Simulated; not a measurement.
# EuBPd3: parallel and opposed starts

Wanted: the moments of EuBPd3 and the energy of each order that was tried.

Main program and level: unnamed code; r²SCAN with U = 3 eV on Eu f; plane-wave spin-polarised DFT, collinear, default PAW files, self-consistent single point.

## 1. Starting point

It takes space group Pm-3m (No. 221, cubic). The conventional cell has a = 4.196 Å, b = 4.196 Å, c = 4.196 Å, α = 90.00°, β = 90.00°, γ = 90.00°. Nearest to Eu lie 12 Pd at 2.97 Å and 8 B at 3.63 Å. Nearest to B lie 6 Pd at 2.10 Å and 8 Eu at 3.63 Å. Nearest to Pd lie 2 B at 2.10 Å and 8 Pd at 2.97 Å and 4 Eu at 2.97 Å. Farther neighbours are not listed.

## 2. Order 1, typed as ferro +

The density is converged from the given moments; the state reached depends on that start.

All moments start parallel, the simplest order.

File input.yaml:

```yaml
crystal:
  lattice:
    - [4.196, 0.0, 0.0]
    - [0.0, 4.196, 0.0]
    - [0.0, 0.0, 4.196]
  atoms:
    - { symbol: Eu, position: [0.0, 0.0, 0.0], spin: 7.0 }
    - { symbol: B, position: [0.5, 0.5, 0.5] }
    - { symbol: Pd, position: [0.0, 0.5, 0.5] }
    - { symbol: Pd, position: [0.5, 0.0, 0.5] }
    - { symbol: Pd, position: [0.5, 0.5, 0.0] }
magnetization:
  spin_polarized: true
kpoints:
  mp_grid: { grid: [8, 8, 8] }
hamiltonian:
  xc: r2scan
  hubbard: { sites: [{ species: Eu, l: f, u_eff: 3.0 }] }
scf:
  occupations: { method: fermi_dirac, width: 0.15 }
  lower_state_search: "off"
checkpoint:
  write: ground.run
  compress: false
  write_wavefunctions: false
  write_every: 100000
```

Launch:

```bash
> dft run input.yaml --threads 4 --pin off --max-ram 8192MiB --backend cpu --events-out ev --progress --plain --runs-dir out
```

Numbers of over 12 decimals in the logs are rounded to 6 here.

The log of the run:

```text
Eu: projections on atomic orbitals take those of the free atom [Kr 4d10] 4f7 5s2 5p6 5d0 6s2, of charge +0.00 (hamiltonian.pseudopotentials.projection_atoms); the dataset's partial waves leave at most 1.0e-3 of an orbital's norm unspanned inside its sphere
B: projections on atomic orbitals take those of the free atom [He] 2s2 2p1, of charge +0.00 (hamiltonian.pseudopotentials.projection_atoms); the dataset's partial waves leave at most 3.0e-9 of an orbital's norm unspanned inside its sphere
Pd: projections on atomic orbitals take those of the free atom [Ar 3d10] 4s2 4p6 4d10, of charge +0.00 (hamiltonian.pseudopotentials.projection_atoms); the dataset's partial waves leave at most 1.0e-5 of an orbital's norm unspanned inside its sphere
band count auto-derived: 50, from the close of a first SCF at 49 (N_el = 74.0; filled up to band 37; 49 by the electrons, moments and atoms)
Engine: dft, aarch64-unknown-linux-gnu
Pseudopotentials: kind: paw
Pseudopotential: Eu, paw, valence charge 17, recommended cutoff 500 eV (meta_gga), Eu.paw
Pseudopotential: B, paw, valence charge 3, recommended cutoff 500 eV (meta_gga), B.paw
Pseudopotential: Pd, paw, valence charge 18, recommended cutoff 500 eV (meta_gga), Pd.paw
Functional definition: r2SCAN
  parameter k0 = 0.174
  parameter k1 = 0.065
  parameter a1 = 4.9479
  exchange = r2scan_x(k0 = k0, k1 = k1, a1 = a1)
  correlation = r2scan_c
Crystal: 5 atoms, lattice volume = 73.877 Å³
Basis set: ecut = 500 eV, 1863 PW (Γ), exchange–correlation on 128×128×128 points (64 copies of the dense FFT grid, shifted against one another)
Bands: 49, of which v1, the nominal top of the filled ones, is band 37 counted from 1 (36 counted from 0)
Symmetry: 48 space group operations
Space group: Pm-3m (ITA 221), of the structure as read, at distance tolerance 4.2e-5 Å
Magnetic group: BNS 221.92 (UNI 1594), of the structure as read, at distance tolerance 4.2e-5 Å
k-points: 35 of 512
Non-local potential: Eu, projectors of the file, l = 0: 3, l = 1: 2, l = 2: 2, l = 3: 3
Non-local potential: B, projectors of the file, l = 0: 2, l = 1: 2, l = 2: 1
Non-local potential: Pd, projectors of the file, l = 0: 2, l = 1: 2, l = 2: 2, l = 3: 1
PAW form: soft (Blöchl's): semilocal exchange-correlation on the pseudo side does not see the compensation charge
PAW frozen core: Eu, regenerated for the run's functional (the file was generated under x = pbe(κ = 0.804, μ = 0.219515), c = pbe(β = 0.066725))
PAW frozen core: B, regenerated for the run's functional (the file was generated under x = pbe(κ = 0.804, μ = 0.219515), c = pbe(β = 0.066725))
PAW frozen core: Pd, regenerated for the run's functional (the file was generated under x = pbe(κ = 0.804, μ = 0.219515), c = pbe(β = 0.066725))
PAW one-centre angular grid: Eu, 2702 points (default); XC on 160 Gauss nodes
PAW one-centre angular grid: B, 302 points (default); XC on 160 Gauss nodes
PAW one-centre angular grid: Pd, 590 points (default); XC on 160 Gauss nodes
Initial density: superposition of atomic densities (chi_scale 0.1, normalization cell)
Starting moments: Σ|m| = 7 μB on 1 of 5 sites
Initial wavefunctions: pseudopotential atomic-orbital guess
Functional: x = r2scan, c = r2scan; τ floored in thin density (d = 2e-4 eV/Å³)
SCF iter   1: F=-29860.061010 eV  HF=-29900.762118 eV  |F-HF|=4.07e1  |Δ(HF+E_count)|=         —  Δρ=2.63e-1 (↑2.63e-1 ↓2.02e-1)  dr2=5.04e1  dr2_τ=6.39e-1  dr2_m=2.91e1  M=7.501 μB ∫|m|=8.000 μB  β_m=1.00  ethr=3.10e-3  ⟨swp⟩=6.2  Hψ=12366  notcnv=0
preconditioner: auto → Kerker (q_TF=auto, 2.729 Å⁻¹)  [metal: Δε(μ)=0.004 eV  Ē_g=9.116 eV  σ=0.150 eV  W_gap=0.01  n_scr=26 (ndim 8)  ℏωp=29.9 eV  f_vac=0.000  D(μ)=3.64/eV (n_scr^D=26)]
spin=Collinear: Kerker preconditioning applied to the charge; magnetization (m = ρ↑ − ρ↓) channel mixes plain (no charge-response kernel on spin).
SCF iter   2: F=-29890.924793 eV  HF=-29885.766502 eV  |F-HF|=5.16e0  |Δ(HF+E_count)|=    1.50e1  Δρ=6.37e-2 (↑6.37e-2 ↓4.70e-2)  dr2=7.31e0  dr2_τ=1.73e-1  dr2_m=9.39e-1  M=7.252 μB ∫|m|=7.443 μB  β_m=1.00  ethr=3.10e-3  ⟨swp⟩=3.7  Hψ=9103  notcnv=0  defer=3  κ⁻¹=1.0e0(r=1)
SCF iter   3: F=-29895.138034 eV  HF=-29887.871503 eV  |F-HF|=7.27e0  |Δ(HF+E_count)|=    2.11e0  Δρ=2.00e-2 (↑2.00e-2 ↓1.46e-2)  dr2=7.16e-1  dr2_τ=3.06e-2  dr2_m=3.44e-2  M=7.245 μB ∫|m|=7.331 μB  β_m=1.00  ethr=3.10e-3  ⟨swp⟩=3.4  Hψ=6959  notcnv=0  defer=87  κ⁻¹=4.8e-3(r=2)
SCF iter   4: F=-29895.624925 eV  HF=-29891.894378 eV  |F-HF|=3.73e0  |Δ(HF+E_count)|=    4.02e0  Δρ=1.23e-2 (↑1.23e-2 ↓1.10e-2)  dr2=2.97e-1  dr2_τ=8.15e-3  dr2_m=5.28e-3  M=7.226 μB ∫|m|=7.296 μB  β_m=1.00  ethr=9.68e-4  ⟨swp⟩=2.8  Hψ=6863  notcnv=0  defer=97  κ⁻¹=5.6e-4(r=3)
SCF iter   5: F=-29895.638425 eV  HF=-29894.120557 eV  |F-HF|=1.52e0  |Δ(HF+E_count)|=    2.23e0  Δρ=2.33e-2 (↑2.33e-2 ↓2.95e-3)  dr2=2.62e-1  dr2_τ=4.19e-3  dr2_m=1.09e-1  M=7.011 μB ∫|m|=7.084 μB  β_m=0.30  ethr=4.01e-4  ⟨swp⟩=3.0  Hψ=7515  notcnv=0  defer=137  κ⁻¹=2.8e-4(r=4)
SCF iter   6: F=-29895.972496 eV  HF=-29894.937011 eV  |F-HF|=1.04e0  |Δ(HF+E_count)|=   8.16e-1  Δρ=7.55e-3 (↑7.55e-3 ↓2.38e-3)  dr2=1.81e-2  dr2_τ=1.88e-3  dr2_m=1.24e-2  M=7.104 μB ∫|m|=7.173 μB  β_m=1.00  ethr=3.54e-4  ⟨swp⟩=2.0  Hψ=6333  notcnv=0  defer=181  κ⁻¹=1.1e-5(r=5)
SCF iter   7: F=-29896.008625 eV  HF=-29895.538010 eV  |F-HF|=4.71e-1  |Δ(HF+E_count)|=   6.01e-1  Δρ=7.54e-3 (↑7.54e-3 ↓1.93e-3)  dr2=3.73e-2  dr2_τ=1.56e-3  dr2_m=7.19e-3  M=7.058 μB ∫|m|=7.130 μB  β_m=0.30  ethr=2.44e-5  ⟨swp⟩=2.5  Hψ=6555  notcnv=0  defer=186  κ⁻¹=1.1e-5(r=6)
SCF iter   8: F=-29895.910207 eV  HF=-29895.825575 eV  |F-HF|=8.46e-2  |Δ(HF+E_count)|=   2.88e-1  Δρ=1.24e-2 (↑1.24e-2 ↓1.90e-3)  dr2=1.40e-1  dr2_τ=7.80e-4  dr2_m=2.55e-2  M=6.986 μB ∫|m|=7.061 μB  β_m=1.20  ethr=2.44e-5  ⟨swp⟩=2.5  Hψ=5699  notcnv=0  defer=186
Mixer restart at iter 8: flushing history
spin-set hold released at iteration 8 (site moments contracting): the magnetisation degrees of freedom join the quasi-Newton model from the next iteration; the mixer history was flushed
SCF iter   9: F=-29896.027865 eV  HF=-29896.028208 eV  |F-HF|=3.43e-4  |Δ(HF+E_count)|=   2.03e-1  Δρ=1.25e-2 (↑1.25e-2 ↓4.73e-3)  dr2=4.39e-2  dr2_τ=1.69e-3  dr2_m=4.93e-2  M=7.107 μB ∫|m|=7.180 μB  β_m=1.20  ethr=2.44e-5  ⟨swp⟩=2.6  Hψ=6857  notcnv=0  defer=182  κ⁻¹=1.0e0(r=1)
[...]
SCF iter  15: F=-29896.077130 eV  HF=-29896.077053 eV  |F-HF|=7.75e-5  |Δ(HF+E_count)|=   2.84e-5  Δρ=2.49e-5 (↑2.49e-5 ↓2.14e-5)  dr2=7.95e-7  dr2_τ=1.02e-7  dr2_m=1.62e-7  M=7.057 μB ∫|m|=7.133 μB  β_m=1.20  ethr=1.19e-7  ⟨swp⟩=2.0  Hψ=4070  notcnv=0  defer=202  κ⁻¹=8.1e-8(r=7)
SCF iter  16: F=-29896.077135 eV  HF=-29896.077110 eV  |F-HF|=2.42e-5  |Δ(HF+E_count)|=   5.76e-5  Δρ=4.80e-5 (↑4.80e-5 ↓1.22e-5)  dr2=1.57e-6  dr2_τ=1.72e-8  dr2_m=3.94e-7  M=7.056 μB ∫|m|=7.133 μB  β_m=1.20  ethr=1.07e-9  ⟨swp⟩=3.0  Hψ=5381  notcnv=0  defer=202  κ⁻¹=5.9e-8(r=8)
SCF iter  17: F=-29896.077136 eV  HF=-29896.077132 eV  |F-HF|=3.39e-6  |Δ(HF+E_count)|=   2.19e-5  Δρ=3.92e-5 (↑3.92e-5 ↓8.50e-6)  dr2=1.52e-6  dr2_τ=5.90e-9  dr2_m=1.97e-7  M=7.056 μB ∫|m|=7.132 μB  β_m=1.20  ethr=1.07e-9  ⟨swp⟩=3.0  Hψ=6081  notcnv=0  defer=202  κ⁻¹=5.1e-7(r=8)
SCF iter  18: F=-29896.077137 eV  HF=-29896.077132 eV  |F-HF|=4.74e-6  |Δ(HF+E_count)|=   1.51e-7  Δρ=4.38e-6 (↑4.38e-6 ↓4.03e-6)  dr2=4.26e-8  dr2_τ=2.76e-9  dr2_m=3.46e-9  M=7.056 μB ∫|m|=7.132 μB  β_m=1.20  ethr=1.35e-10  ⟨swp⟩=6.6  Hψ=12485  notcnv=0  κ⁻¹=1.9e-6(r=8)
SCF iter  19: F=-29896.077137 eV  HF=-29896.077136 eV  |F-HF|=9.09e-7  |Δ(HF+E_count)|=   4.22e-6  Δρ=2.62e-6 (↑2.62e-6 ↓1.82e-6)  dr2=5.98e-9  dr2_τ=1.13e-9  dr2_m=1.88e-9  M=7.056 μB ∫|m|=7.132 μB  β_m=1.20  ethr=5.76e-11  ⟨swp⟩=4.4  Hψ=9470  notcnv=0  κ⁻¹=9.3e-6(r=8)
SCF iter  20: F=-29896.077137 eV  HF=-29896.077137 eV  |F-HF|=6.15e-8  |Δ(HF+E_count)|=   1.04e-6  Δρ=2.67e-6 (↑2.67e-6 ↓1.09e-6)  dr2=7.02e-9  dr2_τ=4.91e-11  dr2_m=7.72e-10  M=7.056 μB ∫|m|=7.132 μB  β_m=1.20  ethr=8.08e-12  ⟨swp⟩=5.1  Hψ=11229  notcnv=0  κ⁻¹=3.2e-6(r=8)
SCF iter  21: F=-29896.077137 eV  HF=-29896.077137 eV  |F-HF|=1.14e-8  |Δ(HF+E_count)|=   5.33e-8  Δρ=4.12e-6 (↑4.12e-6 ↓6.18e-7)  dr2=1.52e-8  dr2_τ=2.55e-11  dr2_m=2.45e-9  M=7.056 μB ∫|m|=7.132 μB  ethr=8.08e-12  ⟨swp⟩=3.1  Hψ=6122  notcnv=0
SCF 1, on 49 bands, converged in 21 iterations: F = -29896.077137 eV; the run's SCF on all bands comes behind
  greatest PAW one-centre occupation: 1.003 electrons in one spin orbital (limit 2), on the Pd atom at site 4 (counted from 0), in its partial waves of l = 0
The result of the SCF on 49 bands, without forces or a stress, told ahead of the SCF on all bands, whose result is the run's:
SCF converged after 21 iterations
Magnetization: 7.0562 μB (40.5281 up, 33.4719 down)
Absolute magnetization: 7.1398 μB (∫|ρ↑−ρ↓|, with the PAW one-centre terms)
Spin contamination: 0.1786 ħ² per cell (⟨S²⟩ above its minimum at these occupations)
Per-site moments (μB) at R_I (Å): [(6.817077, 1.223896), (0.000772116, 0.865425), (-0.00614916, 0.865425), (-0.00614916, 0.865425), (-0.00614916, 0.865425)]
Free energy (F): -29896.077137 eV
Harris-Foulkes:  -29896.077137 eV  (|F-HF|=1.14e-8)
Internal energy: -29895.835392 eV  (E = F + TS)
E sigma→0 (E₀):  -29895.956265 eV
Entropy (-TS):   -0.241745 eV (-48.349 meV/atom)
Fermi energy:    19.034372 eV
--- Per-component energies (eV) ---
  E_band       = -420.033645
  E_kinetic    = 1960.090113
  E_local      = -7353.347735  (includes V_loc(G=0)·N_el)
  E_nonlocal   = 1135.408952
  E_hartree    = 3012.203467
  E_xc         = -689.410752
  E_vxc        = -974.802501  (∫ρ·V_xc dr)
  E_hubbard    = 0.204954  (on-site DFT+U / exact-exchange correction)
  E_vhub       = -9.962272  (the Hubbard potential's part of the band-sum identity)
  E_paw        = -17805.019997  (= ΣΔE_a)
  E_vpaw       = -1269.593820  (= ΣTr[D̂ρ^β])
  E_aug_tail   = 0.000335  (compensation charges beyond the density's cutoff)
  E_vtau       = 67.769204  (kinetic-family band-sum trace: ∫τ·v_τ [+ j·A + Jᵃ·Aᵃ] dr)
  E_ewald      = -10154.870770
  E_core_change = -1.093958  (= ΣΔE_core)
  E_smearing   = -0.241745  (= −TS)
  E_closure    = 0.000000  (closes the sum)
  Σ components = -29896.077137   (vs F -29896.077137, Δ=0.00e0)
--- Band table (eV; the first three rows and the last of 70) ---
  k-point 0 ↑: bands = [... 33 lower, 17.1440, 17.1440, 18.0729, 18.1636, 18.1636, 18.1636, 18.3865, 18.3865, ... 8 higher]
  k-point 1 ↑: bands = [... 33 lower, 17.8348, 17.8348, 18.0863, 18.1803, 18.1829, 18.1829, 18.3689, 18.5035, ... 8 higher]
  k-point 2 ↑: bands = [... 33 lower, 18.1173, 18.1302, 18.1302, 18.2206, 18.2316, 18.2316, 18.3257, 18.9755, ... 8 higher]
  k-point 34 ↓: bands = [... 33 lower, 19.7931, 19.7931, 20.9191, 20.9191, 20.9191, 26.5204, 26.5204, 26.9986, ... 8 higher]
Of that result alone: this state was not tested for a lower state beside it, because the mixer in use, unlike msr1, does not test its closes by its own steps (another_mixer; see scf.mixing.algorithm and scf.lower_state_search)
Bands: 50, of which v1, the nominal top of the filled ones, is band 37 counted from 1 (36 counted from 0)
Initial density: handed on by an earlier stage of this run
Starting moments: Σ|m| = 7 μB on 1 of 5 sites; this step starts from the density that it was given
iter 1 solved again at ethr=3.22e-8 eV; its pass at ethr=3.10e-3 eV (dr2=2.38e-5 eV) is discarded
SCF iter   1: F=-29896.077137 eV  HF=-29896.077137 eV  |F-HF|=1.13e-8  |Δ(HF+E_count)|=         —  Δρ=4.18e-6 (↑4.18e-6 ↓6.40e-7)  dr2=1.54e-8  dr2_τ=3.08e-11  dr2_m=2.61e-9  M=7.056 μB ∫|m|=7.132 μB  β_m=1.20  ethr=3.22e-8  ⟨swp⟩=3.8  Hψ=24073  notcnv=0
preconditioner: auto → Kerker (q_TF=auto, 2.729 Å⁻¹)  [metal: Δε(μ)=0.013 eV  Ē_g=11.276 eV  σ=0.150 eV  W_gap=0.02  n_scr=26 (ndim 8)  ℏωp=29.9 eV  f_vac=0.000  D(μ)=3.27/eV (n_scr^D=26)]
spin=Collinear: Kerker preconditioning applied to the charge; magnetization (m = ρ↑ − ρ↓) channel mixes plain (no charge-response kernel on spin).
SCF iter   2: F=-29896.077137 eV  HF=-29896.077137 eV  |F-HF|=1.44e-9  |Δ(HF+E_count)|=   2.18e-7  Δρ=2.03e-6 (↑1.08e-6 ↓2.03e-6)  dr2=1.28e-9  dr2_τ=1.16e-10  dr2_m=1.50e-9  M=7.056 μB ∫|m|=7.132 μB  ethr=2.08e-11  ⟨swp⟩=5.9  Hψ=10817  notcnv=0
SCF 2 converged in 2 iterations: F = -29896.077137 eV  dr2 = 1.28e-9
this state was not tested for a lower state beside it, because the mixer in use, unlike msr1, does not test its closes by its own steps (another_mixer; see scf.mixing.algorithm and scf.lower_state_search)
SCF converged after 23 iterations (21 of them on 49 bands)
Magnetization: 7.0562 μB (40.5281 up, 33.4719 down)
Absolute magnetization: 7.1397 μB (∫|ρ↑−ρ↓|, with the PAW one-centre terms)
Spin contamination: 0.1786 ħ² per cell (⟨S²⟩ above its minimum at these occupations)
Per-site moments (μB) at R_I (Å): [(6.817059, 1.223896), (0.000771, 0.865425), (-0.00614943, 0.865425), (-0.00614943, 0.865425), (-0.00614943, 0.865425)]
Free energy (F): -29896.077137 eV
Harris-Foulkes:  -29896.077137 eV  (|F-HF|=1.44e-9)
Internal energy: -29895.835382 eV  (E = F + TS)
E sigma→0 (E₀):  -29895.956260 eV
Entropy (-TS):   -0.241755 eV (-48.351 meV/atom)
Fermi energy:    19.034375 eV
--- Per-component energies (eV) ---
  E_band       = -420.033367
  E_kinetic    = 1960.090512
  E_local      = -7353.346435  (includes V_loc(G=0)·N_el)
  E_nonlocal   = 1135.407894
  E_hartree    = 3012.202681
  E_xc         = -689.410885
  E_vxc        = -974.802701  (∫ρ·V_xc dr)
  E_hubbard    = 0.204978  (on-site DFT+U / exact-exchange correction)
  E_vhub       = -9.962269  (the Hubbard potential's part of the band-sum identity)
  E_paw        = -17805.019735  (= ΣΔE_a)
  E_vpaw       = -1269.593795  (= ΣTr[D̂ρ^β])
  E_aug_tail   = 0.000335  (compensation charges beyond the density's cutoff)
  E_vtau       = 67.769219  (kinetic-family band-sum trace: ∫τ·v_τ [+ j·A + Jᵃ·Aᵃ] dr)
  E_ewald      = -10154.870770
  E_core_change = -1.093958  (= ΣΔE_core)
  E_smearing   = -0.241755  (= −TS)
  E_closure    = -0.000000  (closes the sum)
  Σ components = -29896.077137   (vs F -29896.077137, Δ=0.00e0)
--- Band table (eV; the first three rows and the last of 70) ---
  k-point 0 ↑: bands = [... 33 lower, 17.1440, 17.1440, 18.0729, 18.1637, 18.1637, 18.1637, 18.3866, 18.3866, ... 9 higher]
  k-point 1 ↑: bands = [... 33 lower, 17.8348, 17.8348, 18.0864, 18.1804, 18.1829, 18.1829, 18.3689, 18.5035, ... 9 higher]
  k-point 2 ↑: bands = [... 33 lower, 18.1174, 18.1302, 18.1302, 18.2206, 18.2317, 18.2317, 18.3258, 18.9755, ... 9 higher]
  k-point 34 ↓: bands = [... 33 lower, 19.7931, 19.7931, 20.9191, 20.9191, 20.9191, 26.5204, 26.5204, 26.9987, ... 9 higher]
Occupation matrices written to <dir>
```

Run time: 20 s. Hardware: 4 threads of Arm Neoverse V2, shared host; peak memory 0.75 GiB; 74 s of CPU time.

The column dr2 measures how far the density is from self-consistency, as an energy; F and HF (Harris–Foulkes) agree once it is small.

Site moment by atom:

```csv
atom,site moment (μB)
Eu1,6.82
B2,0.00
Pd3,-0.01
Pd4,-0.01
Pd5,-0.01
```

The run ends ferromagnetic, with moments up to 6.82 μB.

(Continued in part 2 of 2.)

[Logs and program files are shortened in this print: banners, set-up blocks, solver, clock and traceback lines can be left out without a mark of their own.]

[Logs are printed without paths, hosts, clocks, repeated set-up lines and the standing remarks that a program may print on its own settings, such as how far it seeks lower states.]

[Hosts, paths, dates, database ids (printed as entryN), source tags and the programs' standing remarks are cut or masked in the printed files.]

[Where a cell is said to come from a database of computed structures, the database is the Materials Project.]
